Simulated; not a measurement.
# CdCl2: complex band structure, part 2 of 3

How good a tunnel barrier is CdCl2, and along which direction does it leak most?

PBE DFT, plane waves, PAW files (the session's first sound run).

So far, gap on path (eV): step 2 (band edges) 2.98.

### Step 5. Decaying states in the gap, plane (001), k-mesh 6×6×5

Level of this step: PBE DFT, plane waves, PAW files; complex bands by layer matching along the plane's normal.

The same for the (001) plane, at (0, 0) and (0.5, 0), to see how the decay depends on direction.

Contents of input.yaml:

```yaml
crystal:
  lattice:
    - [4.1121126464, 0.0, 0.0]
    - [0.0065582413, 4.1153027394, 0.0]
    - [-0.0377306957, -0.0223265888, 5.167053538]
  atoms:
    - { symbol: Cd, position: [0.16512166, 0.84081489, 0.99284558] }
    - { symbol: Cl, position: [0.66962186, 0.83371068, 0.2662426] }
    - { symbol: Cl, position: [0.17936448, 0.33833542, 0.72032984] }
kpoints:
  mp_grid: { grid: [6, 6, 5] }
scf:
  occupations: { method: fixed }
hamiltonian:
  xc: pbe
output:
  eigenvalues: true
  transmission:
    leads: [[0, 0]]
    kpoints: [[0.0, 0.0], [0.5, 0.0]]
    e_range: [-1.0, 3.98]
    de: 0.1
```

Command:

```sh
$ dft run input.yaml --threads 2 --pin off --max-ram 4096MiB --backend cpu --events-out ev --progress --plain --runs-dir out
```

Numbers of over 12 decimals in the logs are rounded to 6 here.

The log of the run:

```text
[...]
Crystal: 3 atoms, lattice volume = 87.440 Å³
Basis set: ecut = 420 eV, 1689 PW (Γ)
Bands: 21, of which v1, the nominal top of the filled ones, is band 17 counted from 1 (16 counted from 0)
Symmetry: 1 space group operations
[...]
k-points: 92 of 180 (time reversal used)
[...]
SCF iter   1: F=—  HF=-10416.589054 eV  |F-HF|=—  |Δ(HF+E_count)|=         —  Δρ=7.98e-4  dr2=6.49e-4  ethr=1.77e-3  ⟨swp⟩=4.3  Hψ=7790  notcnv=0  defer=163
[...]
SCF iter   6: F=-10416.590350 eV  HF=-10416.590350 eV  |F-HF|=9.59e-9  |Δ(HF+E_count)|=   9.35e-8  Δρ=2.55e-6  dr2=1.07e-8  ethr=2.94e-10  ⟨swp⟩=6.0  Hψ=6981  notcnv=0
SCF 1 converged in 6 iterations: F = -10416.590350 eV  dr2 = 1.07e-8
[...]
transmission: 7 of 14 steps passed
transmission: 14 of 14 steps passed
SCF converged after 6 iterations
Free energy (F): -10416.590350 eV
[...]
Internal energy: -10416.590350 eV  (E = F + TS)
E sigma→0 (E₀):  -10416.590350 eV
Fermi energy:    2.260686 eV
[...]
--- Band table (eV; the first three rows and the last of 92) ---
  k-point 0: bands = [... 13 lower, 0.8857, 2.1848, 2.2580, 2.2607, 5.2370, 8.3439, 10.4604, 11.8660]
  k-point 1: bands = [... 13 lower, 0.9816, 1.9109, 2.1549, 2.1574, 5.7162, 8.4163, 10.6794, 11.8850]
  k-point 2: bands = [... 13 lower, 1.1871, 1.5255, 1.9368, 1.9392, 6.5793, 8.3245, 11.2921, 11.9069]
  k-point 91: bands = [... 13 lower, 0.8636, 0.8678, 1.1255, 1.6570, 8.3497, 9.8990, 9.9049, 12.3423]
--- Transmission ---
  basis      : 145 plane waves across, 7 finite elements along
  points     : 2, as listed
[...]
crystal 0  : Cl2Cd1, at the sites [0, 0], period 5.1671 Å: whole cells are its period
[...]
channels       : 0.000000e0 a spin
[...]
slowest decay  : 0.3029 /Å at (0.0000, 0.0000)
```

Run time: 18 s. Hardware: 2 threads of Intel Xeon 6975P-C (Granite Rapids), shared host; peak memory 0.51 GiB; 32 s of CPU time.

Numbers from this step:

```yaml
decay_constant_at_the_filling_level_zone_centre: 0.3029 Å⁻¹
decay_constant_at_the_filling_level_slowest_listed_point: 0.3029 Å⁻¹
```

K parallel (0, 0); values up to 1.5 1/Å, a degenerate pair printed once or twice; energies at which all values exceed this have no row. The Im kz of the slowest decaying states by energy, zero at the highest filled level on the SCF mesh:

```
energy (eV)  decay 1 (Å⁻¹)  decay 2 (Å⁻¹)  decay 3 (Å⁻¹)  decay 4 (Å⁻¹)
      -1.00         0.0824         0.0948          0.196          0.858
      -0.80         0.0259          0.189          0.193          0.852
      -0.60          0.190          0.192          0.847              -
      -0.40         0.0793         0.0835          0.841              -
      -0.20          0.835              -              -              -
       0.00        0.00364         0.0383          0.112          0.828
       0.20          0.199          0.313          0.316          0.821
       0.40          0.244          0.427          0.430          0.814
       0.60          0.273          0.507          0.510          0.807
       0.80          0.291          0.570          0.573          0.799
       1.00          0.301          0.622          0.626          0.790
       1.20          0.306          0.667          0.671          0.781
       1.40          0.305          0.707          0.712          0.772
       1.50          0.303          0.725          0.731          0.766
       1.70          0.295          0.758          0.761           1.35
       1.90          0.283          0.750          0.791           1.33
       2.10          0.265          0.739          0.819          0.822
       2.30          0.241          0.728          0.847          0.851
       2.50          0.209          0.716          0.874          0.879
       2.70          0.165          0.703          0.901          0.908
       2.90         0.0891          0.690          0.930          0.939
       3.10          0.676          0.963          0.978           1.13
       3.30          0.662           1.01           1.05           1.11
       3.50          0.647           1.05           1.06           1.23
       3.70          0.630           1.04           1.05           1.20
       3.90          0.613           1.04           1.05           1.17
```

K parallel (0.5, 0); values up to 1.5 1/Å, a degenerate pair printed once or twice; energies at which all values exceed this have no row. Table of Im kz of the slowest decaying states by energy, zero at the highest filled level on the SCF mesh:

```csv
energy (eV),decay 1 (Å⁻¹),decay 2 (Å⁻¹),decay 3 (Å⁻¹),decay 4 (Å⁻¹)
-1.0000,0.0402,0.326,1.32,1.49
-0.8000,0.301,1.29,1.45,1.49
-0.5000,0.573,1.19,1.28,-
-0.3000,0.113,0.650,0.823,1.24
0.0000,0.267,0.706,1.10,1.21
0.2000,0.340,0.737,1.17,1.18
0.5000,0.392,0.440,0.770,1.15
0.7000,0.418,0.489,0.786,1.12
1.0000,0.448,0.550,0.803,1.09
1.2000,0.461,0.583,0.812,1.07
1.5000,0.474,0.624,0.821,1.03
1.7000,0.478,0.647,0.824,1.01
2.0000,0.477,0.676,0.827,0.976
2.2000,0.473,0.691,0.827,0.954
2.5000,0.460,0.709,0.825,0.923
2.7000,0.448,0.718,0.823,0.903
3.0000,0.422,0.726,0.817,0.874
3.2000,0.399,0.730,0.811,0.854
3.5000,0.353,0.731,0.802,0.826
3.7000,0.313,0.729,0.795,0.807
```

At the listed wavevectors the last open channel is at -0.10 eV and the next at +3.00 eV on the grid. At +1.50 eV, the grid energy nearest the filling level (the middle of the gap on the SCF mesh), the slowest state at the listed wavevectors decays with κ = 0.303 Å⁻¹, its amplitude falling by e over 3.3 Å; the first such run, plane (010), gave 0.269 Å⁻¹.

### Step 6. Decay over the two-dimensional zone, plane (001), k-mesh 6×6×5

The listed points could miss the slowest state, so one energy near mid-gap is solved on a mesh of 12×12.

input.yaml, as its differences from that of step 5:

```diff
@@ -17,6 +17,2 @@
   eigenvalues: true
-  transmission:
-    leads: [[0, 0]]
-    kpoints: [[0.0, 0.0], [0.5, 0.0]]
-    e_range: [-1.0, 3.98]
-    de: 0.1
+  transmission: { leads: [[0, 0]], kmesh: [12, 12], e_range: [1.49, 1.5], de: 0.05 }
```

The log of the run:

```text
[...]
Crystal: 3 atoms, lattice volume = 87.440 Å³
Basis set: ecut = 420 eV, 1689 PW (Γ)
Bands: 21, of which v1, the nominal top of the filled ones, is band 17 counted from 1 (16 counted from 0)
Symmetry: 1 space group operations
[...]
k-points: 92 of 180 (time reversal used)
[...]
SCF iter   1: F=—  HF=-10416.589054 eV  |F-HF|=—  |Δ(HF+E_count)|=         —  Δρ=7.98e-4  dr2=6.49e-4  ethr=1.77e-3  ⟨swp⟩=4.3  Hψ=7790  notcnv=0  defer=163
[...]
SCF iter   6: F=-10416.590350 eV  HF=-10416.590350 eV  |F-HF|=9.59e-9  |Δ(HF+E_count)|=   9.35e-8  Δρ=2.55e-6  dr2=1.07e-8  ethr=2.94e-10  ⟨swp⟩=6.0  Hψ=6981  notcnv=0
SCF 1 converged in 6 iterations: F = -10416.590350 eV  dr2 = 1.07e-8
[...]
transmission: 56 of 518 steps passed
transmission: 112 of 518 steps passed
[...]
transmission: 518 of 518 steps passed
SCF converged after 6 iterations
Free energy (F): -10416.590350 eV
[...]
Internal energy: -10416.590350 eV  (E = F + TS)
E sigma→0 (E₀):  -10416.590350 eV
Fermi energy:    2.260686 eV
[...]
--- Band table (eV; the first three rows and the last of 92) ---
  k-point 0: bands = [... 13 lower, 0.8857, 2.1848, 2.2580, 2.2607, 5.2370, 8.3439, 10.4604, 11.8660]
  k-point 1: bands = [... 13 lower, 0.9816, 1.9109, 2.1549, 2.1574, 5.7162, 8.4163, 10.6794, 11.8850]
  k-point 2: bands = [... 13 lower, 1.1871, 1.5255, 1.9368, 1.9392, 6.5793, 8.3245, 11.2921, 11.9069]
  k-point 91: bands = [... 13 lower, 0.8636, 0.8678, 1.1255, 1.6570, 8.3497, 9.8990, 9.9049, 12.3423]
--- Transmission ---
  basis      : 145 plane waves across, 7 finite elements along
  points     : 74, standing for a mesh of 12 x 12
[...]
crystal 0  : Cl2Cd1, at the sites [0, 0], period 5.1671 Å: whole cells are its period
[...]
channels       : 0.000000e0 a spin
[...]
slowest decay  : 0.3032 /Å at (0.0000, 0.0000)
```

It took 45 s on 2 threads; peak memory 0.49 GiB.

This step gave:

```
least decay constant on the mesh : 0.3032 Å⁻¹
```

Slowest decay constant (1/Å; 0 where a channel is open) over k1 and k2. At 1.4900 eV from the Fermi level.

Ten even steps from '_' (0.303) to '@' (0.687):
```
**##%%@@@@##**##@@@@%%##
##%%##@@@@##**##@@@@##%%
##@@@@##@@##**##@@##@@@@
##@@@@@@%%##**####@@@@@@
**%%######::..::########
==******++..__..++******
**########::..::######%%
##@@@@@@####**##%%@@@@@@
##@@@@##@@##**##@@##@@@@
##%%##@@@@##**##@@@@##%%
**##%%@@@@##**##@@@@%%##
******####**==**####****
```
Columns: k1 (b1) from -0.5 to 0.417; rows upwards: k2 (b2) from -0.5 to 0.417.

The least value on the mesh is 0.303 Å⁻¹ at +1.49 eV. At that energy the listed points give about 0.303 Å⁻¹ by interpolation, so the mesh holds no clearly slower state.

### Step 7. Decaying states in the gap, plane (100), k-mesh 6×5×6

The same for the (100) plane, at (0, 0) and (0.5, 0), to see how the decay depends on direction.

Contents of input.yaml:

```yaml
crystal:
  lattice:
    - [4.1153079651, 0.0, 0.0]
    - [0.0223866889, 5.1671910341, 0.0]
    - [-0.0065531492, -0.0299981492, 4.1119980039]
  atoms:
    - { symbol: Cd, position: [0.84081489, 0.00715442, 0.83487834] }
    - { symbol: Cl, position: [0.83371068, 0.7337574, 0.33037814] }
    - { symbol: Cl, position: [0.33833542, 0.27967016, 0.82063552] }
kpoints:
  mp_grid: { grid: [6, 5, 6] }
scf:
  occupations: { method: fixed }
hamiltonian:
  xc: pbe
output:
  eigenvalues: true
  transmission:
    leads: [[0, 0]]
    kpoints: [[0.0, 0.0], [0.5, 0.0]]
    e_range: [-1.0, 3.98]
    de: 0.1
```

The log of the run:

```text
[...]
Crystal: 3 atoms, lattice volume = 87.440 Å³
Basis set: ecut = 420 eV, 1689 PW (Γ)
Bands: 21, of which v1, the nominal top of the filled ones, is band 17 counted from 1 (16 counted from 0)
Symmetry: 1 space group operations
[...]
k-points: 92 of 180 (time reversal used)
[...]
k-point 91: bands = [... 13 lower, 0.9090, 1.6907, 1.7611, 1.9801, 7.1362, 10.0089, 10.5308, 11.2231]
--- Transmission ---
  basis      : 185 plane waves across, 6 finite elements along
  points     : 2, as listed
[...]
crystal 0  : Cl2Cd1, at the sites [0, 0], period 4.1120 Å: whole cells are its period
[...]
channels       : 0.000000e0 a spin
[...]
slowest decay  : 0.2697 /Å at (0.0000, 0.0000)
[key lines of the parts left out:]
SCF converged after 6 iterations
Free energy (F): -10416.590350 eV
Fermi energy:    2.260686 eV
```

Elapsed: 25 s, on 2 threads; peak memory 0.58 GiB; 47 s of CPU time.

K parallel (0, 0); values up to 1.5 1/Å, a degenerate pair printed once or twice; energies at which all values exceed this have no row. Im kz of the slowest decaying states against energy, zero at the highest filled level on the SCF mesh:

```csv
energy (eV),decay 1 (Å⁻¹),decay 2 (Å⁻¹),decay 3 (Å⁻¹),decay 4 (Å⁻¹)
-1.00,0.00537,0.0295,0.255,1.11
-0.80,0.199,0.302,1.10,1.30
-0.50,0.255,0.353,1.08,1.28
-0.30,0.146,0.378,1.06,1.24
0.00,0.00334,0.0315,0.183,0.401
0.20,0.154,0.379,0.559,1.02
0.50,0.219,0.460,0.899,0.998
0.70,0.243,0.501,0.937,0.979
1.00,0.263,0.555,0.947,0.977
1.20,0.269,0.574,0.600,0.922
1.40,0.271,0.553,0.687,0.890
1.70,0.265,0.549,0.813,1.02
1.90,0.256,0.548,0.827,1.03
2.20,0.232,0.545,0.850,1.04
2.40,0.209,0.541,0.868,1.04
2.70,0.154,0.534,0.910,1.04
2.90,0.0839,0.527,0.947,0.953
3.20,0.514,0.872,0.963,1.03
3.40,0.504,0.840,0.960,1.03
3.70,0.486,0.802,0.950,1.02
3.90,0.472,0.780,0.940,1.01
```

At the listed wavevectors the last open channel is at -0.10 eV and the next at +3.00 eV on the grid. At +1.50 eV, the grid energy nearest the filling level (the middle of the gap on the SCF mesh), the slowest state at the listed wavevectors decays with κ = 0.270 Å⁻¹, its amplitude falling by e over 3.7 Å; the first such run, plane (010), gave 0.269 Å⁻¹.

### Step 8. Decay over the two-dimensional zone, plane (100), k-mesh 6×5×6

The listed points could miss the slowest state, so one energy near mid-gap is solved on a mesh of 10×8.

input.yaml, as its differences from that of step 7:

```diff
@@ -17,6 +17,2 @@
   eigenvalues: true
-  transmission:
-    leads: [[0, 0]]
-    kpoints: [[0.0, 0.0], [0.5, 0.0]]
-    e_range: [-1.0, 3.98]
-    de: 0.1
+  transmission: { leads: [[0, 0]], kmesh: [10, 8], e_range: [1.49, 1.5], de: 0.05 }
```

The log of the run:

```text
[...]
Crystal: 3 atoms, lattice volume = 87.440 Å³
Basis set: ecut = 420 eV, 1689 PW (Γ)
Bands: 21, of which v1, the nominal top of the filled ones, is band 17 counted from 1 (16 counted from 0)
Symmetry: 1 space group operations
[...]
k-points: 92 of 180 (time reversal used)
[...]
k-point 91: bands = [... 13 lower, 0.9090, 1.6907, 1.7611, 1.9801, 7.1362, 10.0089, 10.5308, 11.2231]
--- Transmission ---
  basis      : 185 plane waves across, 6 finite elements along
  points     : 42, standing for a mesh of 10 x 8
[...]
crystal 0  : Cl2Cd1, at the sites [0, 0], period 4.1120 Å: whole cells are its period
[...]
channels       : 0.000000e0 a spin
[...]
slowest decay  : 0.2698 /Å at (0.0000, 0.0000)
[key lines of the parts left out:]
SCF converged after 6 iterations
Free energy (F): -10416.590350 eV
Fermi energy:    2.260686 eV
```

The job ended after 42 s (2 threads; peak memory 0.58 GiB).

The least value on the mesh is 0.270 Å⁻¹ at +1.49 eV. At that energy the listed points give about 0.270 Å⁻¹ by interpolation, so the mesh holds no clearly slower state.

### Step 9. Band edges at another level

Against step 2, at the same geometry, the functional changes.

Total energies of two functionals don't compare.

This step: LDA DFT, plane waves, PAW files.

The edges again with LDA, at the same atoms.

Contents of input.yaml:

```yaml
crystal:
  lattice:
    - [4.1121126464, 0.0, 0.0]
    - [0.0065582413, 4.1153027394, 0.0]
    - [0.0377306957, 0.0223265888, 5.167053538]
  atoms:
    - { symbol: Cd, position: [0.83487834, 0.15918511, 0.99284558] }
    - { symbol: Cl, position: [0.33037814, 0.16628932, 0.2662426] }
    - { symbol: Cl, position: [0.82063552, 0.66166458, 0.72032984] }
kpoints:
  mp_grid: { grid: [6, 6, 5] }
  band_path: { path: [VBM, CBM], npoints: 30 }
scf:
  occupations: { method: fixed }
hamiltonian:
  xc: lda
output:
  eigenvalues: true
```

The log of the run:

```text
[...]
Crystal: 3 atoms, lattice volume = 87.440 Å³
Basis set: ecut = 420 eV, 1689 PW (Γ)
Bands: 21, of which v1, the nominal top of the filled ones, is band 17 counted from 1 (16 counted from 0)
Symmetry: 1 space group operations
[...]
k-points: 92 of 180 (time reversal used)
[...]
SCF iter   1: F=—  HF=-10208.829787 eV  |F-HF|=—  |Δ(HF+E_count)|=         —  Δρ=7.44e-3  dr2=4.91e-2  ethr=1.77e-3  ⟨swp⟩=4.4  Hψ=7783  notcnv=0  defer=167
[...]
SCF iter   7: F=-10208.813566 eV  HF=-10208.813566 eV  |F-HF|=8.95e-9  |Δ(HF+E_count)|=   1.40e-7  Δρ=3.15e-6  dr2=1.03e-8  ethr=2.94e-10  ⟨swp⟩=5.2  Hψ=6641  notcnv=0
SCF 1 converged in 7 iterations: F = -10208.813566 eV  dr2 = 1.03e-8
[...]
NSCF: frozen V_eff on 112 k-points
[...]
SCF converged after 7 iterations
Free energy (F): -10208.813566 eV
[...]
Internal energy: -10208.813566 eV  (E = F + TS)
E sigma→0 (E₀):  -10208.813566 eV
Fermi energy:    2.006259 eV
[...]
--- Band table (eV; the first three rows and the last of 92) ---
  k-point 0: bands = [... 13 lower, 0.5784, 1.9196, 2.0035, 2.0063, 4.6460, 7.7376, 9.8323, 11.3598]
  k-point 1: bands = [... 13 lower, 0.6774, 1.6215, 1.8964, 1.8989, 5.1586, 7.8142, 10.0508, 11.3747]
  k-point 2: bands = [... 13 lower, 0.8891, 1.2210, 1.6703, 1.6728, 6.0688, 7.7125, 10.6658, 11.3769]
  k-point 91: bands = [... 13 lower, 0.5462, 0.5504, 0.8199, 1.3757, 7.8725, 9.3194, 9.3253, 11.7555]
```

The job ended after 28 s (2 threads; peak memory 0.47 GiB; 51 s of CPU time).

This step gave:

* free energy: -10208.8136 eV
* Fermi energy: 2.006 eV
* gap on the k-mesh: 2.640 eV
* gap on path: 2.640 eV, by band count; negative where bands overlap
* direct gap on path: 2.640 eV

Levels at VBM (eV): -6.65, -6.65, -6.42, -6.31, -6.19, -2.42, -1.44, -1.43, -0.09, 0.00, 0.00, 2.64, 5.73, 7.83.

The searched edges give 2.64 eV, as on the mesh.

Between step 2 and this run (LDA) the value for the gap on path moves from 2.98 eV to 2.64 eV.

(Continued in part 3 of 3.)

[Logs are printed without paths, hosts, clocks, repeated set-up lines and the standing remarks that a program may print on its own settings, such as how far it seeks lower states.]

[Hosts, paths, dates, database ids (printed as entryN), source tags and the programs' standing remarks are cut or masked in the printed files.]
